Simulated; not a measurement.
# Charge state −1 of Bi_Zn in ZnO (P6_3mc), part 2 of 2

How does the lattice of ZnO (P6_3mc) respond to Bi_Zn at charge −1, and which states lie at the filling edge? The model is a cell of 72 host atoms with 1 Zn taken out and 1 Bi put in.

Plane-wave PAW DFT, r2SCAN; relaxation and single points of a defect supercell at fixed charge in a uniform background.

So far: The starting structure; Relaxing the atoms, r2SCAN.

### 3. Single point

Level of this step: plane-wave PAW DFT, r2SCAN; single point of a charged defect supercell on the structure relaxed with r2SCAN; PAW set soft_1.

Defect states can disperse in a cell of this size, so the energy is taken again at a 2×2×2 shifted mesh, on the relaxed structure. This run also reports how far each state near the gap is spread.

The sampling is now a 2×2×2 shifted mesh.

Input file qm1.point/input.yaml:

```yaml
crystal:
  checkpoint: "../qm1.relax.run"
  host: checkpoint
total_charge: -1
basis:
  ecutwfc: 500
  xc_grid: 2
hamiltonian:
  xc: r2scan
  pseudopotentials: { kind: paw, paw: { folder: soft_1 } }
kpoints:
  mp_grid: { grid: [2, 2, 2], shift: [0.5, 0.5, 0.5] }
scf:
  occupations: { method: fermi_dirac, width: 0.01 }
  max_iter: 60
output:
  forces: true
  eigenvalues: true
  charged_corrections:
    epsilon: [5.3, 5.3, 5.34]
    static_epsilon: [10.07, 10.07, 10.93]
    defect_position: [0.444444, 0.555556, 0.500209]
  eigenstates: { localisation: true }
  populations: true
  band_densities: [{ bands: [v1, v1] }, { bands: [c1, c1] }]
  write_density: true
  write_potential: true
  volumetric_format: npy
checkpoint:
  read: "../qm1.relax.run"
  write: "../qm1.point.run"
  compress: false
  write_wavefunctions: false
  write_every: 100000
```

Launch:

```console
dft run input.yaml --threads 4 --pin off --max-ram 15073MiB --backend cpu --events-out ev --progress --plain --runs-dir out
```

Numbers of over 12 decimals in the logs are rounded to 6 here.

The program printed:

```text
[...]
crystal.checkpoint: the structure is that of <dir>, a `relax` run, at its step 7: its result, under r2scan at a charge of -1 e; 72 atoms read, 0 with a starting moment; crystal.structure_sha256 for this input is
[...]
Crystal: 72 atoms, lattice volume = 850.248 Å³
Basis set: ecut = 500 eV, 21561 PW (Γ), exchange–correlation on 144×144×160 points (8 copies of the dense FFT grid, shifted against one another)
Bands: 398, of which v1, the nominal top of the filled ones, is band 326 counted from 1 (325 counted from 0)
Symmetry: 1 space group operations
[...]
k-points: 4 of 8 (time reversal used)
[...]
Stability of the state it starts from, as read at its close in the unpolarized treatment: not read negative (Ritz values of 1 − χ₀K, real part plus size of imaginary part, from 1.0 to 1.3, by its mixing steps under no symmetry)
[...]
SCF iter   8: F=-149292.183702 eV  HF=-149292.183702 eV  |F-HF|=1.23e-8  |Δ(HF+E_count)|=   3.02e-7  Δρ=3.31e-6  dr2=9.01e-8  dr2_τ=4.91e-9  ethr=1.53e-11  ⟨swp⟩=9.0  Hψ=11591  notcnv=0
SCF 1 converged in 8 iterations: F = -149292.183702 eV  dr2 = 9.01e-8
[...]
SCF converged after 8 iterations
Free energy (F): -149292.183702 eV
[...]
Internal energy: -149292.183702 eV  (E = F + TS)
E sigma→0 (E₀):  -149292.183702 eV
Fermi energy:    10.139628 eV
[...]
--- Forces (eV/Å), atoms counted from 1 ---
  atom   1  Zn     0.03176372    -0.00346317    -0.04929553
  atom   2  Zn     0.03364572     0.01864725    -0.01677257
  [... 3 atoms left out ...]
  atom   6  Zn    -0.02063230    -0.06922511     0.03096107
  [... 4 atoms left out ...]
  atom  11  O      0.20595983    -0.05366833     0.09381546
  [... 2 atoms left out ...]
  atom  14  Zn    -0.01913058     0.05334529     0.04697760
  [... 20 atoms left out ...]
  atom  35  O     -0.09426918     0.01243392     0.05312897
  atom  36  O      0.00403765    -0.01291550     0.06462924
  [... 1 atom left out ...]
  atom  38  Bi    -0.23701143     0.04679742    -0.14511537
  [... 1 atom left out ...]
  atom  40  O      0.07591101     0.03550281    -0.12652546
  [... 2 atoms left out ...]
  atom  43  O      0.09159529    -0.07595837     0.17039211
  [... 2 atoms left out ...]
  atom  46  Zn    -0.04190603     0.01091750     0.01107492
  [... 23 atoms left out ...]
  atom  70  Zn     0.03595838     0.04720674    -0.03402578
  [... 2 atoms left out ...]
  max |Σ_I F_I| component: 1.60e-2 eV/Å
[...]
F Makov-Payne    = n/a  (the rows are of the electrons' constant alone; dft place-levels tells what screens the charge)
[...]
--- Band table (eV) ---
[...]
[... further k-points left out ...]
--- Löwdin populations: 72 sites ---
  site symbol       q [e]
     0     Zn     10.5473
     1     Zn     10.5471
  [... 3 atoms left out ...]
     5     Zn     10.5567
  [... 4 atoms left out ...]
    10      O      7.1595
  [... 2 atoms left out ...]
    13     Zn     10.5410
  [... 20 atoms left out ...]
    34      O      7.1682
    35      O      7.3212
  [... 1 atom left out ...]
    37     Bi     13.7707
  [... 1 atom left out ...]
    39      O      7.1954
  [... 2 atoms left out ...]
    42      O      7.1595
  [... 2 atoms left out ...]
    45     Zn     10.5409
  [... 23 atoms left out ...]
    69     Zn     10.5567
  [... 2 atoms left out ...]
  spilling = 0.009184 (of n_electrons = 652.000000)
--- Band densities, each state counted as filled ---
  window                                       electrons  max residual (eV)  cut levels
  bands: [v1, v1]                               2.000000             1.1e-9           0
  bands: [c1, c1]                               2.000000             7.3e-5           0
```

Run time: 3.9 min. Hardware: 4 threads of Arm Neoverse V1, shared host; peak memory 7.5 GiB; 15 min of CPU time.

Under r2SCAN at a 2×2×2 shifted mesh the largest force component on this structure is 0.24 eV/Å, so it isn't at rest in these settings.

States next to the filling edge at the first k-point, on the run's own zero (eigenstates.tsv). The participation number counts the atoms that a state is spread over, of 72; bands count from 0.

```csv
spin,band,energy (eV),occupation,participation,largest share on,share
both,320,6.848,2.00,55.3,O39,0.03
both,321,6.852,2.00,53.5,O28,0.03
both,322,6.977,2.00,57.5,O4,0.03
both,323,7.067,2.00,52.0,O55,0.03
both,324,7.207,2.00,9.7,O40,0.19
both,325,9.814,2.00,56.4,Bi38,0.06
both,326,10.511,0.00,36.9,Bi38,0.10
both,327,10.541,0.00,30.0,Bi38,0.13
both,328,11.046,0.00,20.7,Bi38,0.18
both,329,11.147,0.00,57.9,Bi38,0.05
both,330,11.296,0.00,24.8,Bi38,0.16
```

Under r2SCAN at the first k-point of a 2×2×2 shifted mesh, the highest filled state is spread over 56 of 72 atoms, and the lowest empty one, 0.70 eV above it, is spread over 37 of 72 atoms.

Löwdin populations of the atoms near the centre, and their excess over far atoms of the same element, which can also hold differences between inequivalent host sites (the log counts sites from 0):

```csv
atom,distance from the centre (Å),electrons,excess
Bi38,0.16,13.771,-
O11,2.11,7.159,-0.168
O43,2.14,7.160,-0.168
O35,2.27,7.168,-0.160
O40,2.41,7.195,-0.132
O36,3.20,7.321,-0.006
Zn6,3.26,10.557,0.008
Zn70,3.27,10.557,0.008
```

Smooth density of the highest filled band in the ac plane at fractional y = 0.556, through the centre, with atoms of Zn and O and Bi within 0.45 Å of it.

Ten steps, logarithmic in the rise over the least value, from '_' (0.04 × 1e-2 Å⁻³) to '@' (3.99 × 1e-2 Å⁻³), each cell a mean:
```
::::----::::......::::--==::::........::::==::::::....
..--------::........::::--::::..____..::------::....__
::----==--::::......................::--====----::....
--------------::::..__________..::--------------------
--::....::------::..::++++==....------::::..::--======
::__--==::..----::::**@@@@##--..----::..--==....======
__==%%%%++__::::::::**@@@@##--..--::..--##%%**..::==--
__++%%@@++__..::::..--++**==..::--::..--##@@##::::----
..::++++--..::::::....__....::------::..++**==..::----
--::....::----------==----==++++====--::....::----==--
==--::::----------++++====++++**++====--::----======--
--::++++::--::::--==++++++**++++==----::--**==----::::
....--==::::::....--++====++++==--::....--++--::::..__
..::------::::..__..==========::........::----::..____
::----------::::....::----::::..........::----::::....
----::::------::::::..........::::........::::--------
--::......::------::..........::----::........::--====
::..----....------::__....__..::----::__..--....--==--
__==##%%++__::----..--****++::::----..::++##**::..----
__++%%%%**..::--::..++%%@@##--..--::..--##@@##--..::::
__::++++--__::::::....++++==....::::....++**==__..::::
::........::::--::::..______..::--::::....____::------
----::::::----::::----::::::----::::----::..::--------
--::==++::::::..::::::==++--::::....::::--++------::::
```
Columns run along a (9.7 Å), rows up along c (10.4 Å). Atoms in or near the plane, at fractional coordinates: Zn at (0.11, 0.00), O at (0.11, 0.19), Zn at (0.11, 0.50), O at (0.11, 0.69), Zn at (0.44, 0.00), O at (0.44, 0.19), Bi at (0.45, 0.51), O at (0.44, 0.73), Zn at (0.78, 0.00), O at (0.78, 0.19), Zn at (0.79, 0.50), O at (0.77, 0.69).

Smooth density of the lowest empty band in the ac plane at fractional y = 0.556, through the centre, with atoms of Zn and O and Bi within 0.45 Å of it.

Ten steps, logarithmic in the rise over the least value, from '_' (0.000 Å⁻³) to '@' (0.074 Å⁻³), each cell a mean:
```
__..::::....______..::::::::..______......::..________
__..::::::..______..::::::::..______....::::..________
__..::::::::......::::----::::..__....::::::::..______
....::::::::::::::::::::::::::::::::::::::::..........
::........::----------::::::::::--::::........::::::::
::..----::..::------**######==::::::....--::..::::----
..--**##++..::::::::**@@@@%%==..--::..++##**==::::--::
..==##%%**::::--::..--****++::--==--..++%%%%**::::::::
..::++**==..::======--::::==++**++==::::++**==..::::::
::::......::==++******====++######++==::........::::::
----::::::====++**##**++******%%##**++--::::::::::::--
::::==++::----==**##**##%%%%**##**++==--==**--::::..::
..::--==::::....==**##****++++++==--::::--==--::..____
..----==--::..__..++****++++++--::....::------::..____
..----==--::..__..--++****++==::......::------::..__..
::::::------::::::--========--::::::::::::::::::::::::
::........::----------::::::::::::::::....__....::::::
....----....--==--::..::--....::::::..__::--::..::::::
..--####++..::--::..--####==....::::..--**##++::..::::
..::**##**....::::..==####++::..::::..--**##++::..::::
....--==--__..::::....====::..::::::....==++--__....::
::........::::::::::::......::::::::................::
::::....::::::::::----::..::--::::..::......__........
....--==::::......::::--==::::..........::--....______
```
Columns run along a (9.7 Å), rows up along c (10.4 Å). Atoms in or near the plane, at fractional coordinates: Zn at (0.11, 0.00), O at (0.11, 0.19), Zn at (0.11, 0.50), O at (0.11, 0.69), Zn at (0.44, 0.00), O at (0.44, 0.19), Bi at (0.45, 0.51), O at (0.44, 0.73), Zn at (0.78, 0.00), O at (0.78, 0.19), Zn at (0.79, 0.50), O at (0.77, 0.69).

Valence density in the ac plane at fractional y = 0.556, through the centre, with atoms of Zn and O and Bi within 0.45 Å of it. It is the smooth field of the valence electrons, not physical close to the nuclei.

Ten steps, logarithmic in the rise over the least value, from '_' (0 e/Å³) to '@' (30 e/Å³), each cell a mean:
```
..==##%%++..........--##%%++::........--**%%++::......
....::::..............::--::............::--::........
__________________________________________________..__
______________________________________________________
____________________..::--::..________________________
....::--::..........--++**==::..........::--::........
..--++**==::..____..==****++::..__....--++**==::......
..==****++::______..::====--..______..==****++::..____
__::====--..________..::::..________..::====--..______
__..::::..__________..------..________..::::..________
..::++++--..______..--++**++==..______..==++==..______
..++@@@@**::______..==**##**==::____..--##@@##--..____
..==##%%++..........--++**++==........::**%%**::......
....::--..............------............::--::........
______________..______________________________________
______________________________________________________
______________________________________________________
....::--::............----::..__........::--::........
..--++**==::........--++**++::........--++**==::......
..==****++::..____..--****++::..____..--****++--..____
..::====--..________::====--..________::====--..______
__..::::..__________..::::..__________..::::..________
__::++++--..________::==++--..________::==++--..______
..++@@@@**::..____..==%%@@**::..____..==%%@@##::..____
```
Columns run along a (9.7 Å), rows up along c (10.4 Å). Atoms in or near the plane, at fractional coordinates: Zn at (0.11, 0.00), O at (0.11, 0.19), Zn at (0.11, 0.50), O at (0.11, 0.69), Zn at (0.44, 0.00), O at (0.44, 0.19), Bi at (0.45, 0.51), O at (0.44, 0.73), Zn at (0.78, 0.00), O at (0.78, 0.19), Zn at (0.79, 0.50), O at (0.77, 0.69).

### 4. What came out

```
charge                                                                 : −1
total moment                                                           : none, the run has no spin polarisation
energy gained in the first finished relaxation of this state as set up : 3.43 eV, from the randomly displaced start
largest displacement from the ideal sites                              : 0.43 Å
neighbours of Bi38                                                     : O 2.22, O 2.22, O 2.23, O 2.29, Zn 3.21, Zn 3.22, Zn 3.24, Zn 3.25 Å
move of Bi38 off its site                                              : 0.16 Å
highest filled state at the first k-point                              : spread over 56 of 72 atoms
lowest empty state at the first k-point                                : 0.70 eV above it, spread over 37 of 72 atoms
```

In words: At charge −1 the cell relaxes by 3.43 eV from its start (a figure that depends in part on that start) in its first finished relaxation; after the last one (r2SCAN) atoms stand up to 0.43 Å from the ideal sites; at the first k-point the highest filled state is spread over 56 of 72 atoms and the lowest empty one lies 0.70 eV above it. The energy fell by 3.433 eV from the randomly displaced start; against the sites as typed, O40 ends farthest off, by 0.43 Å, once the mean shift is taken out. Limits: r2SCAN makes the gap too small and tends to spread out bound carriers; spin–orbit coupling, which can matter with heavy atoms, is left out; force components of up to 0.24 eV/Å remain in a run at the final settings.

[Logs are printed without paths, hosts, clocks, repeated set-up lines and the standing remarks that a program may print on its own settings, such as how far it seeks lower states.]

[Hosts, paths, dates, database ids (printed as entryN), source tags and the programs' standing remarks are cut or masked in the printed files.]

[A defect's name tells the site on which it was built; relaxed atoms can leave that site.]

[For some hosts the program warned that the k-mesh of the response run may be too coarse for force constants and the static dielectric constant; such warnings are not shown here.]
